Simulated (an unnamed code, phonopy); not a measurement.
# How KBr (Fm-3m) expands on warming, part 2 of 4

Wanted: α(T), C_P(T) and B(T) of KBr in the quasi-harmonic approximation.

Measurements to reproduce:
- volume expansion coefficient 116.1 1e-6/K and heat capacity C_P per formula unit 52.3 J/mol/K near room temperature (given in “High-Throughput Prediction of Finite-Temperature Properties using the Quasi-Harmonic Approximation”, 2016, arXiv:1603.06924)
- volume expansion coefficient 117.6 1e-6/K near room temperature (given in “Descriptors for thermal expansion in solids”, 2017, arXiv:1701.03966)

unnamed code; DFT LDA, scalar-relativistic, plane waves, PAW (the session's first sound run).

So far. Step 2 (Probe on a coarse mesh): The start is under -1.6 GPa at this level and looks like an insulator or semiconductor on this mesh. Step 5 (Tight relaxation): The residual pressure is 1.8e-4 GPa, small enough for phonons.

### 6. The quasi-harmonic study, functional LDA, q-mesh 1×1×1

Thermal expansion follows from how the free energy of the vibrations (and of the electrons in a metal) changes with strain, so the program makes strained cells, their phonons and a fit in one run.

Input file input.yaml:

```yaml
crystal:
  lattice:
    - [0.0, 3.1857844885, 3.1857844885]
    - [3.1857844885, 0.0, 3.1857844885]
    - [3.1857844885, 3.1857844885, 0.0]
  atoms:
    - { symbol: K, position: [0.0, 0.0, 0.0] }
    - { symbol: Br, position: [0.5, 0.5, 0.5] }
kpoints:
  mp_grid: { grid: [8, 8, 8] }
hamiltonian:
  xc: lda
scf:
  occupations: { method: fixed }
output:
  eigenvalues: true
phonons:
  method: dfpt
  qmesh: [1, 1, 1]
  temperatures: { t_max: 500.0, t_step: 25 }
  thermal_expansion: {}
```

Run with:

```bash
$ dft run input.yaml --threads 4 --pin off --max-ram 16384MiB --backend cpu --events-out ev --progress --plain --runs-dir out
```

Numbers of over 12 decimals in the logs are rounded to 6 here.

What it wrote:

```text
[...]
Crystal: 2 atoms, lattice volume = 64.666 Å³
Basis set: ecut = 487.2 eV, 1591 PW (Γ), exchange–correlation on 72×72×72 points (8 copies of the dense FFT grid, shifted against one another)
Bands: 12, of which v1, the nominal top of the filled ones, is band 8 counted from 1 (7 counted from 0)
Symmetry: 48 space group operations
[...]
k-points: 29 of 512
[...]
SCF iter   1: F=—  HF=-4193.642404 eV  |F-HF|=—  |Δ(HF+E_count)|=         —  Δρ=5.04e-3  dr2=9.62e-3  ethr=1.77e-3  ⟨swp⟩=5.3  Hψ=1919  notcnv=0  defer=52
[...]
SCF iter   9: F=-4193.639214 eV  HF=-4193.639214 eV  |F-HF|=9.09e-13  |Δ(HF+E_count)|=  4.00e-11  Δρ=3.34e-8  dr2=7.49e-13  ethr=1.00e-12  ⟨swp⟩=8.5  Hψ=2333  notcnv=0
SCF 1 converged in 9 iterations: F = -4193.639214 eV  dr2 = 7.49e-13
[...]
relax step   1: F+E_penalty+E_count = -4193.63921359 eV  Δ(F+E_penalty+E_count) = +0.000e0 eV  max|allowed force component| = 8.842e-30 eV/Å  Δτ_max = 0.0000 Å  (9 SCF iters, accepted)
SCF converged after 9 iterations
Free energy (F): -4193.639214 eV
[...]
Internal energy: -4193.639214 eV  (E = F + TS)
E sigma→0 (E₀):  -4193.639214 eV
Fermi energy:    1.555255 eV
[...]
--- Stress (GPa, compression-positive) ---
        0.000409      -0.000000      -0.000000
        0.000000       0.000409       0.000000
        0.000000       0.000000       0.000409
  P = ⅓ Tr σ = 0.0004 GPa (0.004 kbar)
--- Band table (eV; the first three rows and the last of 29) ---
  k-point 0: bands = [... 4 lower, -9.3906, 1.5553, 1.5553, 1.5553, 5.8763, 8.9073, 8.9073, 8.9073]
  k-point 1: bands = [... 4 lower, -9.3445, 1.2639, 1.4826, 1.4826, 6.3314, 8.8029, 9.1143, 9.1143]
  k-point 2: bands = [... 4 lower, -9.2390, 0.6991, 1.3169, 1.3169, 7.2463, 8.8658, 9.6919, 9.6919]
  k-point 28: bands = [... 4 lower, -9.2807, 0.8489, 0.8489, 0.8636, 8.7525, 8.7525, 9.9289, 10.7141]
── thermal expansion: 3 new cells, 3 in all ──
thermal expansion: relaxation of cell 2
thermal expansion: relaxation of cell 3
── thermal expansion: 2 new cells, 5 in all ──
thermal expansion: relaxation of cell 4
thermal expansion: lower-state search of cell 4
thermal expansion: phonons of cell 4
thermal expansion: relaxation of cell 5
thermal expansion: phonons of cell 5
── thermal expansion: 8 new cells, 13 in all ──
thermal expansion: relaxation of cell 6
thermal expansion: relaxation of cell 7
thermal expansion: relaxation of cell 8
thermal expansion: relaxation of cell 9
thermal expansion: relaxation of cell 10
thermal expansion: relaxation of cell 11
thermal expansion: relaxation of cell 12
thermal expansion: relaxation of cell 13
thermal expansion: phonons of cell 6
thermal expansion: phonons of cell 7
thermal expansion: phonons of cell 8
thermal expansion: phonons of cell 9
thermal expansion: phonons of cell 10
WARN: thermal expansion: narrow_supercell: the supercell is narrow for a crystal that has a band gap and may be polar, so the expansion can be far off: type phonons.supercell or phonons.qmesh [2, 2, 2] or more in a new run
WARN: thermal expansion: phonon_interpolation_lacks_dipole_term in the phonons of 7 cells: 4, 5, 6, 7, 8, 9, 10
--- Relaxed structure (1 steps of the walk, 1 accepted, 0 SCFs on fresh bases) ---
  F+E_penalty+E_count = -4193.63921359 eV   max|allowed force component| = 8.842e-30 eV/Å
  atoms:
    - { symbol: K, position: [0.0, 0.0, 0.0] }
    - { symbol: Br, position: [0.5, 0.5, 0.5] }
--- Thermal expansion: 13 cells in 3 rounds, 0 GPa ---
  no lower state was reached at cell 4
  without vibrations: a 4.50541, b 4.50541, c 4.50541 Å, V 64.6679 Å³, B 20.27 GPa
  at 0 K: a 4.51928, b 4.51928, c 4.51928 Å, V 65.2668 Å³, B 19.64 GPa
  zero-point expansion: a +0.308, b +0.308, c +0.308, V +0.926 %
      T/K        a/Å        b/Å        c/Å       V/Å³ | expansion of a, b, c, V (1e-6/K)   | that of V in the mean from 25 °C | C_P, C_V (J/mol K of the cell) | B_T, B_S (GPa)
     0.00    4.51928    4.51928    4.51928    65.2668 |    0.00    0.00    0.00    0.00 |  139.26 |     0.000     0.000 |    19.64    19.64
    50.00    4.52213    4.52213    4.52213    65.3906 |   31.22   31.22   31.22   93.65 |  159.99 |    30.993    30.659 |    19.30    19.51
   100.00    4.53131    4.53131    4.53131    65.7896 |   46.75   46.75   46.75  140.25 |  170.79 |    45.240    43.798 |    18.50    19.11
   150.00    4.54270    4.54270    4.54270    66.2870 |   53.15   53.15   53.15  159.46 |  179.13 |    49.806    47.125 |    17.61    18.61
   200.00    4.55536    4.55536    4.55536    66.8425 |   58.04   58.04   58.04  174.11 |  187.27 |    52.430    48.362 |    16.67    18.07
   250.00    4.56915    4.56915    4.56915    67.4515 |   62.98   62.98   62.98  188.95 |  195.98 |    54.625    48.943 |    15.67    17.49
   298.15    4.58362    4.58362    4.58362    68.0941 |   68.44   68.44   68.44  205.33 |       - |    56.799    49.249 |    14.65    16.89
   325.00    4.59226    4.59226    4.59226    68.4801 |   71.98   71.98   71.98  215.93 |  211.12 |    58.138    49.363 |    14.04    16.54
   375.00    4.60970    4.60970    4.60970    69.2631 |   79.98   79.98   79.98  239.94 |  223.40 |    61.072    49.513 |    12.84    15.83
   425.00    4.62936    4.62936    4.62936    70.1531 |   90.87   90.87   90.87  272.62 |  238.37 |    64.955    49.613 |    11.50    15.05
   475.00    4.65218    4.65218    4.65218    71.1958 |  107.06  107.06  107.06  321.17 |  257.57 |    70.623    49.683 |     9.97    14.17
   500.00    4.66530    4.66530    4.66530    71.7997 |  118.74  118.74  118.74  356.23 |  269.60 |    74.686    49.711 |     9.10    13.68
  the static fit leaves 0.001 meV an atom of the energies and, of the stresses, 0.000 GPa of each cell's largest along a strain (root mean squares over the cells), whose Pulay part it has at -0.010 GPa
  vibrations' free energy: its fit leaves 0.0002 meV an atom at the most
  the electrons' free energy at temperature is not in it: every band gap is over 0.52 eV
  free energies summed between the sampled wave vectors
  estimated error of the fitted expansion in any direction: up to 0.626e-6/K, at 500 K (an estimate, not a bound: it was exceeded on models of known expansion)
  by sums over the sampled wave vectors an expansion of the volume parts by up to 260.97e-6/K
  by a static energy of one degree less an expansion of the volume parts by up to 1.74e-6/K
  band gaps on the cells' k-points are 3.943 to 4.411 eV
  narrow_supercell: the supercell is narrow for a crystal that has a band gap and may be polar, so the expansion can be far off: type phonons.supercell or phonons.qmesh [2, 2, 2] or more in a new run
  phonon_interpolation_lacks_dipole_term in the phonons of 7 cells: 4, 5, 6, 7, 8, 9, 10
```

Run time: 50 s. Hardware: 4 threads of Arm Neoverse V1, shared host; peak memory 0.51 GiB.

Numbers from this step:

* pressure: 4.09e-4 GPa
* volume expansion coefficient at 298 K: 205.3 1e-6/K
* C_P at 298 K: 28.40 J/mol-atom/K
* entropy at 298 K: 50.70 J/mol-atom/K
* isothermal bulk modulus at 298 K: 14.65 GPa
* Grüneisen parameter at 298 K: 2.504
* volume at 298 K: 34.05 Å³/atom
* principal linear expansion coefficients at 298 K: 68.44, 68.44, 68.44 1e-6/K

Strained cells of the study; zero-point energy where phonons were solved; the pressures are stresses at a fixed cutoff and can carry an offset from the finite basis. Expansion cells, by row:

```
cell  |a| (Å)  |b| (Å)  |c| (Å)  V (Å³/atom)  E - E_lowest (meV/atom)  pressure, compression positive (GPa)  gap (eV)  zero-point energy (meV/atom)
   1    4.505    4.505    4.505        32.33                        0                                -0.009     4.321                             -
   2    4.541    4.541    4.541        33.12                    1.139                                -0.466     4.251                             -
   3     4.47     4.47     4.47        31.57                    1.198                                 0.505     4.393                             -
   4    4.506    4.506    4.506        32.34                        0                                -0.016      4.32                         16.41
   5    4.528    4.528    4.528        32.83                    0.467                                -0.307     4.276                         15.85
   6    4.541    4.541    4.541        33.11                    1.119                                -0.462     4.252                         15.54
   7    4.577    4.577    4.577        33.89                    4.321                                -0.857     4.186                         14.68
   8    4.612    4.612    4.612        34.69                    9.462                                -1.207     4.122                         13.83
   9    4.649    4.649    4.649        35.52                    16.41                                -1.513     4.061                         12.99
  10    4.685    4.685    4.685        36.36                    25.02                                -1.782     4.001                         12.16
  11    4.461    4.461    4.461        31.39                     1.85                                 0.637     4.411                             -
  12    4.483    4.483    4.483        31.86                    0.447                                 0.299     4.365                             -
  13    4.722    4.722    4.722        37.24                    35.43                                -2.019     3.943                             -
```

Quasi-harmonic; a, b, c are the run's own cell vectors. Expansion, by row:

```
T (K)  a (Å)  b (Å)  c (Å)  alpha (deg)  beta (deg)  gamma (deg)  cell volume (Å³/cell)  alpha_a (1e-6/K)  alpha_b (1e-6/K)  alpha_c (1e-6/K)  alpha_V (1e-6/K)  C_P (J/mol-atom/K)  C_V (J/mol-atom/K)  S (J/mol-atom/K)  B_T (GPa)  B_S (GPa)  Grueneisen  extrapolation  fit error (1e-6/K)
    0  4.519  4.519  4.519           60          60           60                  65.27                 0                 0                 0                 0                   0                   0                 0      19.64      19.64           -              0                   0
   25   4.52   4.52   4.52           60          60           60                  65.28             11.29             11.29             11.29             33.87               5.644               5.633             2.064      19.59      19.62       2.315              0                0.01
   50  4.522  4.522  4.522           60          60           60                  65.39             31.22             31.22             31.22             93.65                15.5               15.33             9.316       19.3      19.51       2.322              0                0.01
   75  4.526  4.526  4.526           60          60           60                  65.57             41.31             41.31             41.31             123.9               20.27               19.84             16.62      18.92      19.33       2.333              0                0.02
  100  4.531  4.531  4.531           60          60           60                  65.79             46.75             46.75             46.75             140.2               22.62                21.9             22.81       18.5      19.11       2.347              0                0.02
  125  4.537  4.537  4.537           60          60           60                  66.03             50.34             50.34             50.34               151               23.98               22.96             28.02      18.06      18.87       2.362              0                0.03
  150  4.543  4.543  4.543           60          60           60                  66.29             53.15             53.15             53.15             159.5                24.9               23.56             32.48      17.61      18.61       2.379              0                0.04
  175  4.549  4.549  4.549           60          60           60                  66.56             55.64             55.64             55.64             166.9               25.61               23.94             36.37      17.15      18.35       2.397              0                0.05
  200  4.555  4.555  4.555           60          60           60                  66.84             58.04             58.04             58.04             174.1               26.21               24.18             39.83      16.67      18.07       2.416              0                0.07
  225  4.562  4.562  4.562           60          60           60                  67.14             60.45             60.45             60.45             181.4               26.77               24.35             42.95      16.18      17.79       2.436              0                0.08
  250  4.569  4.569  4.569           60          60           60                  67.45             62.98             62.98             62.98             188.9               27.31               24.47              45.8      15.67      17.49       2.458              0                 0.1
  275  4.577  4.577  4.577           60          60           60                  67.78              65.7              65.7              65.7             197.1               27.86               24.56             48.43      15.15      17.19       2.481              0                0.11
298.1  4.584  4.584  4.584           60          60           60                  68.09             68.44             68.44             68.44             205.3                28.4               24.62              50.7      14.65      16.89       2.504              0                0.12
  300  4.584  4.584  4.584           60          60           60                  68.12             68.67             68.67             68.67               206               28.44               24.63             50.88      14.61      16.87       2.506              0                0.12
  325  4.592  4.592  4.592           60          60           60                  68.48             71.98             71.98             71.98             215.9               29.07               24.68             53.18      14.04      16.54       2.533              0                0.13
  350  4.601  4.601  4.601           60          60           60                  68.86             75.71             75.71             75.71             227.1               29.76               24.72             55.36      13.45      16.19       2.562              0                0.14
  375   4.61   4.61   4.61           60          60           60                  69.26             79.98             79.98             79.98             239.9               30.54               24.76             57.44      12.84      15.83       2.594              0                0.16
  400  4.619  4.619  4.619           60          60           60                  69.69             84.96             84.96             84.96             254.9               31.43               24.78             59.44      12.19      15.45        2.63              0                0.18
  425  4.629  4.629  4.629           60          60           60                  70.15             90.87             90.87             90.87             272.6               32.48               24.81             61.37       11.5      15.05       2.669              0                 0.2
  450   4.64   4.64   4.64           60          60           60                  70.65             98.06             98.06             98.06             294.2               33.74               24.83             63.26      10.76      14.63       2.713              0                0.18
  475  4.652  4.652  4.652           60          60           60                   71.2             107.1             107.1             107.1             321.2               35.31               24.84             65.13       9.97      14.17       2.763              0                0.12
  500  4.665  4.665  4.665           60          60           60                   71.8             118.7             118.7             118.7             356.2               37.34               24.86             66.99        9.1      13.68       2.821              0                0.63
```

Table of expansion coefficient by temperature; values in 1e-6/K:

```
temperature (K)  volume  principal 1
              0       0            0
             25    33.9         11.3
             50    93.7         31.2
             75     124         41.3
            100     140         46.8
            125     151         50.3
            150     159         53.1
            175     167         55.6
            200     174         58.0
            225     181         60.5
            250     189         63.0
            275     197         65.7
            298     205         68.4
            300     206         68.7
            325     216         72.0
            350     227         75.7
            375     240         80.0
            400     255         85.0
            425     273         90.9
            450     294         98.1
            475     321          107
            500     356          119
```

At 298 K the volume expansion is 205 × 10⁻⁶/K and B_T is 14.6 GPa. The log warns that this q-mesh is too narrow, so the figure can be far off. The program raised the cutoff to 487.2 eV by itself: with no cutoff typed, the study takes about 1.16 times the default for its relaxations and scales it with the volume for the phonons.

### 7. Free-energy fit

This step: DFT LDA, scalar-relativistic, plane waves, PAW (phonopy 4.10.0).

Numbers from this step:

* volume expansion coefficient at 300 K: 206.8 1e-6/K
* isothermal bulk modulus at 300 K: 14.56 GPa
* C_P at 300 K: 28.48 J/mol-atom/K
* Grüneisen parameter at 300 K: 2.508

Energy (each curve on its own zero) against volume; values in meV/atom:

```
volume (Å³/atom)  static  F at 0 K  F at 300 K  F at 500 K
           32.34       0      1.91        10.1        16.8
           32.83    0.47      1.82        7.88        12.7
           33.11    1.12      2.16        6.97        10.8
           33.89    4.32      4.51        5.71        6.63
           34.69    9.46       8.8        6.19        4.06
           35.52    16.4      14.9        8.23        2.89
           36.36    25.0      22.7        11.7        2.92
```

Phonopy-qha, vinet fit of F(V) at each temperature. Qha vinet, by row:

```
T (K)  fitted volume (Å³/atom)  alpha_V (1e-6/K)  B_T (GPa)  C_P (J/mol-atom/K)  Grueneisen
   75                    32.79             121.6      18.94               20.27       2.292
  100                     32.9             139.1      18.53                22.7       2.331
  125                    33.02             150.3      18.09               24.07       2.355
  150                    33.14             158.9      17.64               24.98       2.375
  175                    33.28             166.5      17.17               25.67       2.394
  200                    33.42             173.8      16.68               26.26       2.413
  225                    33.57             181.3      16.18               26.81       2.435
  250                    33.72             189.1      15.66               27.35       2.457
  275                    33.89             197.5      15.12                27.9       2.481
  300                    34.06             206.8      14.56               28.48       2.508
  325                    34.24               217      13.99               29.11       2.536
  350                    34.43             228.6      13.39               29.81       2.567
  375                    34.63             241.6      12.78                30.6       2.601
  400                    34.85             256.6      12.14                31.5       2.638
  425                    35.08               274      11.48               32.54       2.679
  450                    35.33             294.3       10.8               33.76       2.724
  475                     35.6             318.5      10.09               35.23       2.773
```

Table of volume expansion coefficient by temperature; values in 1e-6/K:

```
temperature (K)  phonopy-qha, Vinet  unnamed's own study
             75                 122                 124
            100                 139                 140
            125                 150                 151
            150                 159                 159
            175                 167                 167
            200                 174                 174
            225                 181                 181
            250                 189                 189
            275                 198                 197
            300                 207                 206
            325                 217                 216
            350                 229                 227
            375                 242                 240
            400                 257                 255
            425                 274                 273
            450                 294                 294
            475                 318                 321
```

The fit gives a volume expansion of 207 × 10⁻⁶/K at 300 K, against 205 at 298 K from the study itself, whose static fit uses more cells.

(Continued in part 3 of 4.)

[Logs are printed without paths, hosts, clocks, repeated set-up lines and the standing remarks that a program may print on its own settings, such as how far it seeks lower states.]

[Hosts, paths, dates, database ids (printed as entryN), source tags and the programs' standing remarks are cut or masked in the printed files.]

[A step with changed settings may run another functional than the one named; its input shows which.]
